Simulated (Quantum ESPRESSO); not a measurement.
Entries from a set of simulations; values are calculated unless marked as measured.

```
ZnCr2Se4: which magnetic order is lowest
1.0
     0.00000    5.22000    5.22000
     5.22000    0.00000    5.22000
     5.22000    5.22000    0.00000
Zn Cr Se
2 4 8
Direct
  0.00000 0.00000 0.00000
  0.25000 0.25000 0.25000
  0.62500 0.62500 0.62500
  0.12500 0.62500 0.62500
  0.62500 0.62500 0.12500
  0.62500 0.12500 0.62500
  0.38490 0.38490 0.38490
  0.40470 0.86510 0.86510
  0.38490 0.38490 0.84530
  0.86510 0.40470 0.86510
  0.84530 0.38490 0.38490
  0.86510 0.86510 0.86510
  0.38490 0.84530 0.38490
  0.86510 0.86510 0.40470
# method: PBE with U = 3.5 eV on Cr d (ortho-atomic projectors); plane waves with GBRV 1.5 PBE potentials, no spin-orbit coupling (and 1 further level or step)
# program: Quantum ESPRESSO 7.5
# settings of one run: GBRV 1.5 PBE, cutoff 544.23 eV, 6×6×6 k-mesh, 97 bands, fermi-dirac occupations, smearing width 0.05 eV, collinear spin, SCF threshold 2.80e-8, Hubbard form dudarev, Hubbard projectors ortho-atomic, mesh matched on, starting moments on Cr, summing to 12 μB
# cost: 3 runs, 51 min in all on 4 MPI ranks of Intel Xeon at 2.70GHz, shared host (the runs of this entry)
# notes: The run is spin-polarised, with a total moment of 12.00 μB a cell (absolute 15.56).
# lowest state found: ferromagnetic (from ferro ++++)
# largest site moment: 3.08 μB
# next state with moments: ferrimagnetic, 39.8 meV a seeded atom higher
```

[Logs and program files are shortened in this print: banners, set-up blocks, solver, clock and traceback lines can be left out without a mark of their own.]

[Logs are printed without paths, hosts, clocks, repeated set-up lines and the standing remarks that a program may print on its own settings, such as how far it seeks lower states.]

[Hosts, paths, dates, database ids (printed as entryN), source tags and the programs' standing remarks are cut or masked in the printed files.]

[Where a cell is said to come from a database of computed structures, the database is the Materials Project.]
